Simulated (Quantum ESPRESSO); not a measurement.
# Magnetic state of NiPSe3 from several starts, part 2 of 2

Aim: find out which collinear order of NiPSe3 costs least.

Quantum ESPRESSO 7.5; PBEsol with U = 6 eV on Ni d (ortho-atomic projectors); plane waves with GBRV 1.5 PBEsol potentials, no spin-orbit coupling.

So far, absolute magnetization (μB): step 2 (start 1: ferro ++) 4.14.

## Step 3: Run 2, typed as antiferro +−

File pw.in:

```
&CONTROL
  calculation = 'scf'
  prefix = 'pwscf'
  outdir = './tmp'
  pseudo_dir = './pseudo'
  disk_io = 'nowf'
/
&SYSTEM
  ibrav = 0
  celldm(1) = 8
  nat = 10
  ntyp = 4
  ecutwfc = 40
  ecutrho = 280
  nbnd = 55
  occupations = 'smearing'
  smearing = 'fd'
  degauss = 0.00367493
  nspin = 2
  starting_magnetization(1) = 0.1111
  starting_magnetization(2) = -0.1111
  starting_magnetization(3) = 0
  starting_magnetization(4) = 0
/
&ELECTRONS
  conv_thr = 2d-08
  electron_maxstep = 150
  mixing_beta = 0.3
/
ATOMIC_SPECIES
Ni1    58.6934 ni_pbesol_v1.4.uspp.F.UPF
Ni2    58.6934 ni_pbesol_v1.4.uspp.F.UPF
P      30.9738 p_pbesol_v1.5.uspp.F.UPF
Se     78.9710 se_pbesol_v1.uspp.F.UPF
CELL_PARAMETERS alat
   0.7275873130345   -1.2610132980997    0.0000000000000
   0.7275873130345    1.2610132980997    0.0000000000000
  -0.4836572129840    0.0000000000000    1.5644662278394
ATOMIC_POSITIONS crystal
Ni1     0.3333510000    0.6666490000    0.0000000000
Ni2     0.6666490000    0.3333510000    0.0000000000
P       0.9435870000    0.9435870000    0.8307960000
P       0.0564130000    0.0564130000    0.1692040000
Se      0.2815500000    0.2815500000    0.7688510000
Se      0.7184500000    0.7184500000    0.2311490000
Se      0.9227560000    0.5644540000    0.7689520000
Se      0.5644540000    0.9227560000    0.7689520000
Se      0.0772440000    0.4355460000    0.2310480000
Se      0.4355460000    0.0772440000    0.2310480000
K_POINTS automatic
4 4 4 0 0 0
HUBBARD {ortho-atomic}
U Ni1-3d 6.0000
U Ni2-3d 6.0000
```

Launch:

```bash
$ OMP_NUM_THREADS=1 mpirun -n 4 pw.x -nk 4 -in pw.in > pw.out
```

What it wrote:

```text
[banner, memory and clock lines left out]
Program PWSCF v.7.5 starts

     Message from routine setup:
     using ibrav=0 with symmetry is DISCOURAGED, use correct ibrav instead

     bravais-lattice index     =            0
     lattice parameter (alat)  =       8.0000  a.u.
     unit-cell volume          =    1469.8429 (a.u.)^3
     number of atoms/cell      =           10
     number of atomic types    =            4
     number of electrons       =        82.00
     number of Kohn-Sham states=           55
     kinetic-energy cutoff     =      40.0000  Ry
     charge density cutoff     =     280.0000  Ry
     scf convergence threshold =      2.0E-08
     mixing beta               =       0.3000
     number of iterations used =            8  plain     mixing
     Exchange-correlation= SLA  PW   PSX  PSC
                           (   1   4  10   8   0   0   0)
     Hubbard projectors: ortho-atomic
     Hubbard parameters of DFT+U (Dudarev formulation) in eV:
     U(Ni1-3d) =  6.0000
     U(Ni2-3d) =  6.0000

     Internal variables: lda_plus_u =T, lda_plus_u_kind = 0

     Internal variables: orbital_resolved =F, hub_pot_fix =F, apply_U = F

     celldm(1)=   8.000000  celldm(2)=   0.000000  celldm(3)=   0.000000
     celldm(4)=   0.000000  celldm(5)=   0.000000  celldm(6)=   0.000000

     crystal axes: (cart. coord. in units of alat)
               a(1) = (   0.727587  -1.261013   0.000000 )
               a(2) = (   0.727587   1.261013   0.000000 )
               a(3) = (  -0.483657   0.000000   1.564466 )

     reciprocal axes: (cart. coord. in units 2 pi/alat)
               b(1) = (  0.687203 -0.396507  0.212450 )
               b(2) = (  0.687203  0.396507  0.212450 )
               b(3) = ( -0.000000  0.000000  0.639196 )

     PseudoPot. # 1 for Ni read from file:
     ni_pbesol_v1.4.uspp.F.UPF
     Pseudo is Ultrasoft + core correction, Zval = 18.0

     PseudoPot. # 2 for Ni read from file:
     ni_pbesol_v1.4.uspp.F.UPF
     Pseudo is Ultrasoft + core correction, Zval = 18.0

     PseudoPot. # 3 for P  read from file:
     p_pbesol_v1.5.uspp.F.UPF
     Pseudo is Ultrasoft + core correction, Zval =  5.0

     PseudoPot. # 4 for Se read from file:
     se_pbesol_v1.uspp.F.UPF
     Pseudo is Ultrasoft + core correction, Zval =  6.0

     atomic species   valence    mass     pseudopotential
     Ni1              18.00    58.69340     Ni( 1.00)
     Ni2              18.00    58.69340     Ni( 1.00)
     P                 5.00    30.97380     P ( 1.00)
     Se                6.00    78.97100     Se( 1.00)

     Starting magnetic structure
     atomic species   magnetization
     Ni1             0.111
     Ni2            -0.111
     P               0.000
     Se              0.000

      2 Sym. Ops. (no inversion) found

   Cartesian axes

     site n.     atom                  positions (alat units)
         1        Ni1    tau(   1) = (   0.7275873   0.4202932   0.0000000  )
         2        Ni2    tau(   2) = (   0.7275873  -0.4202932   0.0000000  )
         3        P      tau(   3) = (   0.9712634   0.0000000   1.2997523  )
         4        P      tau(   4) = (   0.0002540  -0.0000000   0.2647139  )
         5        Se     tau(   5) = (   0.0378441   0.0000000   1.2028414  )
         6        Se     tau(   6) = (   0.9336733   0.0000000   0.3616248  )
         7        Se     tau(   7) = (   0.7101659  -0.4518236   1.2029994  )
         8        Se     tau(   8) = (   0.7101659   0.4518236   1.2029994  )
         9        Se     tau(   9) = (   0.2613515   0.4518236   0.3614668  )
        10        Se     tau(  10) = (   0.2613515  -0.4518236   0.3614668  )

     number of k points=    24  Fermi-Dirac smearing, width (Ry)=  0.0037
                       cart. coord. in units 2pi/alat
        k(    1) = (   0.0000000   0.0000000   0.0000000), wk =   0.0156250
        k(    2) = (   0.0000000   0.0000000   0.1597989), wk =   0.0312500
        k(    3) = (   0.0000000   0.0000000  -0.3195978), wk =   0.0156250
        k(    4) = (   0.1718007   0.0991266   0.0531125), wk =   0.0625000
        k(    5) = (   0.1718007   0.0991266   0.2129114), wk =   0.0625000
        [... 19 further k-points ...]

     Dense  grid:   116123 G-vectors     FFT dimensions: (  64,  64,  72)

     Smooth grid:    50317 G-vectors     FFT dimensions: (  48,  48,  54)

     Check: negative core charge=   -0.000002
     Generating pointlists ...
     new r_m :   0.2437 (alat units)  1.9496 (a.u.) for type    1
     new r_m :   0.2437 (alat units)  1.9496 (a.u.) for type    2
     new r_m :   0.2184 (alat units)  1.7471 (a.u.) for type    3
     new r_m :   0.2189 (alat units)  1.7512 (a.u.) for type    4

     Initial potential from superposition of free atoms

     starting charge      77.9993, renormalised to      82.0000

     STARTING HUBBARD OCCUPATIONS:

     =================== HUBBARD OCCUPATIONS ===================
     ------------------------ ATOM    1 ------------------------
     Tr[ns(  1)] (up, down, total) =   5.00000  3.00000  8.00000
     Atomic magnetic moment for atom   1 =   2.00000
     [... lines left out ...]
     ------------------------ ATOM    2 ------------------------
     Tr[ns(  2)] (up, down, total) =   3.00000  5.00000  8.00000
     Atomic magnetic moment for atom   2 =  -2.00000
     [... lines left out ...]
     Number of occupied Hubbard levels =   16.0000

     Atomic wfc used for Hubbard projectors are orthogonalized

     Starting wfcs are   58 randomized atomic wfcs

     Self-consistent Calculation

     iteration #  1     ecut=    40.00 Ry     beta= 0.30
     Davidson diagonalization with overlap
     ethr =  1.00E-02,  avg # of iterations =  3.8

     =================== HUBBARD OCCUPATIONS ===================
     ------------------------ ATOM    1 ------------------------
     Tr[ns(  1)] (up, down, total) =   4.34178  0.86784  5.20962
     Atomic magnetic moment for atom   1 =   3.47394
     [... lines left out ...]
     ------------------------ ATOM    2 ------------------------
     Tr[ns(  2)] (up, down, total) =   0.86762  4.34215  5.20977
     Atomic magnetic moment for atom   2 =  -3.47453
     [... lines left out ...]
     Number of occupied Hubbard levels =   10.4194

     total energy              =    -967.46574833 Ry
     estimated scf accuracy    <      27.19326317 Ry

     total magnetization       =    -0.00 Bohr mag/cell
     absolute magnetization    =     7.41 Bohr mag/cell

     iteration #  2     ecut=    40.00 Ry     beta= 0.30
     Davidson diagonalization with overlap
     ethr =  1.00E-02,  avg # of iterations =  3.0

     total energy              =    -975.03985971 Ry
     estimated scf accuracy    <      27.48240403 Ry

     total magnetization       =    -0.00 Bohr mag/cell
     absolute magnetization    =     0.34 Bohr mag/cell

     [... further iterations left out ...]

     iteration # 20     ecut=    40.00 Ry     beta= 0.30
     Davidson diagonalization with overlap
     ethr =  1.00E-10,  avg # of iterations =  2.1

     total energy              =    -976.74080754 Ry
     estimated scf accuracy    <       0.00000003 Ry

     total magnetization       =     0.00 Bohr mag/cell
     absolute magnetization    =     3.47 Bohr mag/cell

     iteration # 21     ecut=    40.00 Ry     beta= 0.30
     Davidson diagonalization with overlap
     ethr =  3.97E-11,  avg # of iterations =  2.9

     Magnetic moment per site  (integrated on atomic sphere of radius R)
     atom   1 (R=0.244)  charge= 16.5612  magn=  1.3711
     atom   2 (R=0.244)  charge= 16.5611  magn= -1.3711
     atom   3 (R=0.218)  charge=  2.5133  magn=  0.0000
     atom   4 (R=0.218)  charge=  2.5133  magn=  0.0000
     atom   5 (R=0.219)  charge=  2.9933  magn= -0.0000
     atom   6 (R=0.219)  charge=  2.9933  magn= -0.0000
     atom   7 (R=0.219)  charge=  2.9924  magn=  0.0004
     atom   8 (R=0.219)  charge=  2.9924  magn= -0.0005
     atom   9 (R=0.219)  charge=  2.9924  magn= -0.0005
     atom  10 (R=0.219)  charge=  2.9924  magn=  0.0004

     End of self-consistent calculation

     =================== HUBBARD OCCUPATIONS ===================
     ------------------------ ATOM    1 ------------------------
     Tr[ns(  1)] (up, down, total) =   4.92931  3.57085  8.50016
     Atomic magnetic moment for atom   1 =   1.35845
     [... lines left out ...]
     ------------------------ ATOM    2 ------------------------
     Tr[ns(  2)] (up, down, total) =   3.57086  4.92930  8.50015
     Atomic magnetic moment for atom   2 =  -1.35844
     [... lines left out ...]
     Number of occupied Hubbard levels =   17.0003

     [... lines left out ...]
     the Fermi energy is     7.0567 ev

!    total energy              =    -976.74080765 Ry
     estimated scf accuracy    <          8.1E-09 Ry
     smearing contrib. (-TS)   =      -0.00000010 Ry
     internal energy E=F+TS    =    -976.74080756 Ry

     The total energy is F=E-TS. E is the sum of the following terms:
     one-electron contribution =    -803.16225657 Ry
     hartree contribution      =     433.54947041 Ry
     xc contribution           =    -258.67844001 Ry
     ewald contribution        =    -348.70158704 Ry
     Hubbard energy            =       0.25200565 Ry

     total magnetization       =     0.00 Bohr mag/cell
     absolute magnetization    =     3.47 Bohr mag/cell

     convergence has been achieved in  21 iterations
```

Wall time 2.7 min (4 MPI ranks of Intel Xeon Platinum 8488C (Sapphire Rapids), shared host); peak memory 1.2 GiB; 11 min of CPU time.

Spin moment in the atom's sphere by atom:

```
atom  spin moment in the atom's sphere (μB)
 Ni1                                   1.37
 Ni2                                  -1.37
  P3                                   0.00
  P4                                   0.00
 Se5                                   0.00
 Se6                                   0.00
 Se7                                   0.00
 Se8                                   0.00
 Se9                                   0.00
Se10                                   0.00
```

Read from the output:

```yaml
smearing_term_ts: 1.36e-6 eV
magnetization: 0 μB
absolute_magnetization: 3.469 μB
final_state: antiferromagnetic
```

Spin density in the ac plane of the conventional cell at fractional y = 0.000, with atoms of P and Se within 0.2 Å of it.

Values in units of 1e-6 e/Å³, 10 rows by 16 columns, each cell a mean:
```
-0.2  0.0  0.0 -0.1 -0.4 -0.4 -0.2  0.0  0.2  0.2  0.1  0.1  0.1  0.1 -0.1 -0.3
 0.0  0.1 -0.1 -0.5 -0.8 -0.7 -0.8 -0.3  0.0  0.1  0.0  0.0  0.0  0.1  0.1  0.5
 0.1 -0.2 -0.2 -0.2 -1.3 -0.3  0.0  0.0  0.0  0.0 -0.1 -0.1  0.0  0.1  0.1  0.1
-0.1  0.0 -0.7 -0.4 -0.2  0.0  0.1  0.1  0.0  0.0  0.0  0.0  0.0  0.0  0.1  0.0
 0.0  0.0 -0.1 -0.1  0.0  0.0  0.0  0.0  0.0  0.0  0.0  0.0  0.0  0.0  0.0  0.0
 0.0  0.0  0.0  0.0  0.0  0.0  0.0  0.0  0.0  0.0  0.0  0.0  0.0 -0.2 -0.1 -0.1
 0.0  0.1  0.1  0.0  0.0  0.0 -0.1  0.0  0.0  0.1  0.1 -0.1 -0.2 -0.6 -0.4 -0.1
 0.1  0.1  0.0  0.0  0.0 -0.1  0.0  0.0  0.0 -0.2 -0.1 -1.5 -0.4 -0.2 -0.1  0.1
 0.2  0.3  0.1  0.0  0.0  0.0  0.1  0.1 -0.1 -0.6 -0.8 -0.7 -0.8 -0.3  0.1  0.0
-0.3 -0.1  0.0  0.1  0.0  0.1  0.1  0.2  0.2  0.1 -0.1 -0.2 -0.1  0.0  0.0 -0.2
```
Columns run along a (6.2 Å), rows up along c (6.9 Å), edges of the conventional cell, whose origin can differ from the input's. Atoms in or near the plane, at fractional coordinates: P at (0.94, 0.83), P at (0.06, 0.17), Se at (0.28, 0.77), Se at (0.72, 0.23).

Valence density in the ac plane of the conventional cell at fractional y = 0.000, with atoms of P and Se within 0.2 Å of it. It is the smooth field of the valence electrons, not physical close to the nuclei.

Values in e/Å³, 10 rows by 16 columns, each cell a mean:
```
0.7 0.5 0.3 0.3 0.3 0.4 0.4 0.2 0.1 0.1 0.1 0.1 0.1 0.3 0.5 0.7
0.5 0.7 0.7 0.7 0.7 0.6 0.7 0.4 0.1 0.1 0.1 0.1 0.3 0.5 0.5 0.9
0.6 0.6 0.7 0.5 1.3 0.7 0.6 0.3 0.1 0.0 0.1 0.1 0.3 0.5 0.5 0.5
0.2 0.2 0.4 0.6 0.6 0.5 0.2 0.1 0.0 0.0 0.0 0.1 0.1 0.1 0.2 0.2
0.0 0.1 0.1 0.1 0.1 0.1 0.0 0.0 0.0 0.0 0.0 0.0 0.0 0.0 0.0 0.0
0.0 0.0 0.0 0.0 0.0 0.0 0.0 0.0 0.0 0.0 0.1 0.1 0.2 0.2 0.1 0.1
0.2 0.2 0.2 0.2 0.1 0.1 0.0 0.0 0.1 0.2 0.5 0.7 0.7 0.7 0.4 0.2
0.5 0.5 0.5 0.4 0.2 0.1 0.1 0.1 0.2 0.6 0.5 1.5 0.7 0.8 0.7 0.7
0.6 0.7 0.5 0.3 0.1 0.1 0.1 0.1 0.3 0.6 0.7 0.6 0.6 0.6 0.6 0.7
0.8 0.6 0.3 0.1 0.1 0.1 0.1 0.1 0.2 0.2 0.3 0.2 0.2 0.2 0.4 0.7
```
Columns run along a (6.2 Å), rows up along c (6.9 Å), edges of the conventional cell, whose origin can differ from the input's. Atoms in or near the plane, at fractional coordinates: P at (0.94, 0.83), P at (0.06, 0.17), Se at (0.28, 0.77), Se at (0.72, 0.23).

## Step 4: Energies of the orders

An order is kept where moments of 0.15 μB or more survive with the typed signs; meshes match where a doubled cell samples the same k points as the first cell.

Orders:

| start | final state | typed order kept | energy over the lowest (meV a seeded atom) | largest site moment (μB) | net moment (μB a cell of the first run) | mesh matched | CPU time (s) |
| --- | --- | --- | --- | --- | --- | --- | --- |
| ferro ++ | ferromagnetic | yes | 45.14 | 1.409 | 4 | yes | 605.3 |
| antiferro +- | antiferromagnetic | yes | 0 | 1.371 | 0 | yes | 656 |

## Step 5: Occupations of the corrected shells in the lowest state

Occupations of the Hubbard shells:

```csv
block,type,shell,spin,electrons,occupation numbers
1,Ni1,3d,up,4.929,0.984 0.984 0.986 0.987 0.988
1,Ni1,3d,down,3.571,0.314 0.325 0.975 0.975 0.982
2,Ni2,3d,up,3.571,0.314 0.325 0.975 0.975 0.982
2,Ni2,3d,down,4.929,0.984 0.984 0.986 0.987 0.988
```

## Step 6: What came out

| Quantity | Value |
| --- | --- |
| lowest state found | antiferromagnetic (from antiferro +-) |
| largest site moment | 1.37 μB |
| next state with moments | ferromagnetic, 45.1 meV a seeded atom higher |

**Reading.** This is the lowest of 2 collinear or spinless starts, no proof of the ground state.

[Logs and program files are shortened in this print: banners, set-up blocks, solver, clock and traceback lines can be left out without a mark of their own.]

[Logs are printed without paths, hosts, clocks, repeated set-up lines and the standing remarks that a program may print on its own settings, such as how far it seeks lower states.]

[Hosts, paths, dates, database ids (printed as entryN), source tags and the programs' standing remarks are cut or masked in the printed files.]

[Where a cell is said to come from a database of computed structures, the database is the Materials Project.]
